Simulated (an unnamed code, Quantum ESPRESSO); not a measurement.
**Equation of state of rutile IrO2**

How stiff is rutile IrO2 under hydrostatic load? Each row relaxes cell and atoms at a set pressure. The phase is followed to these pressures whether or not it stays the stable one.

Calculated with the unnamed code, PBEsol, PAW files of the set soft_1, cutoff 600 eV, Fermi–Dirac smearing 0.05 eV, k-mesh 10×10×14, no spin polarisation, no spin-orbit coupling.

Reference cell, relaxed at zero pressure with PBEsol (P4_2/mnm): a = 4.4718 Å, b = 4.4718 Å, c = 3.1536 Å, α = 90.00°, β = 90.00°, γ = 90.00°.

```
atom       x       y       z
  Ir  0.0000  0.0000  0.0000
  Ir  0.5000  0.5000  0.5000
   O  0.3088  0.3088  0.0000
   O  0.1912  0.8088  0.5000
   O  0.6912  0.6912  0.0000
   O  0.8088  0.1912  0.5000
```

| V (Å³/atom) | V/V0 | P (GPa) | E − E0 (meV/atom) |
| --- | --- | --- | --- |
| 10.3382 | 0.9836 | 5.005 | 2.7 |
| 10.1809 | 0.9686 | 9.988 | 10.0 |
| 10.0349 | 0.9548 | 14.999 | 21.3 |
| 9.8998 | 0.9419 | 19.996 | 36.1 |
| 9.6552 | 0.9186 | 30.001 | 74.1 |

V0 = 10.5105 Å³ an atom, where the residual pressure P0 is +0.010 GPa. **Question.** Fit the Birch–Murnaghan law and give the pressure and the energy at V = 10.6609 Å³ an atom, a row left out above.

With the Eulerian strain f = ½[(V0/V)^(2/3) − 1] and F = (P − P0)/[3f(1 + 2f)^(5/2)], the third-order law is the line F = B0 + (3/2) B0 (B′ − 4) f.

| f | F (GPa) |
| --- | --- |
| 0.02911 | 298.14 |
| 0.02036 | 296.19 |
| 0.01568 | 295.05 |
| 0.01073 | 293.83 |
| 0.00554 | 292.37 |

A straight line through the 5 rows: the means are 0.01628 for f and 295.12 for F, Σ(Δx)² = 0.0003278 and ΣΔxΔy = 0.07985, so the slope is 0.07985/0.0003278 = 243.62 and the intercept 295.12 − (243.62)(0.01628) = 291.15.

Hence B0 = 291.1 GPa and B′ = 4 + (243.6)/(1.5 × 291.1) = 4.56. For the withheld volume f = −0.00471, F = 290.00 GPa and P = −3.99 GPa, an extrapolation past the fitted rows. The run itself gives −3.99 GPa, so the estimate misses by 0.00 GPa, a rounding's worth.

Integrating the same law gives E − E0 = (9/2) B0 V0 f²[1 + (B′ − 4) f] + P0(V0 − V), with 1 GPa Å³ = 6.2415 meV: 1.9 meV an atom. The run itself gives 1.9 meV, so the estimate misses by 0.0 meV, a rounding's worth.

The same fit over all rows at other levels or in other programs gives B0 = 292 GPa with PBEsol (Quantum ESPRESSO, GBRV).

Measured cost of this study's runs, whether or not they are used above (cell relaxation, PBEsol, IrO2, 6 atoms, k-mesh 10×10×14), on shared hosts:

| program | cutoff | hardware | runs | wall time |
| --- | --- | --- | --- | --- |
| unnamed code | 600 eV | 4 threads of Arm Neoverse V2 | 8 | 14 to 52 s each |

[Logs are printed without paths, hosts, clocks, repeated set-up lines and the standing remarks that a program may print on its own settings, such as how far it seeks lower states.]

[This study's Quantum ESPRESSO runs used version 7.5.]
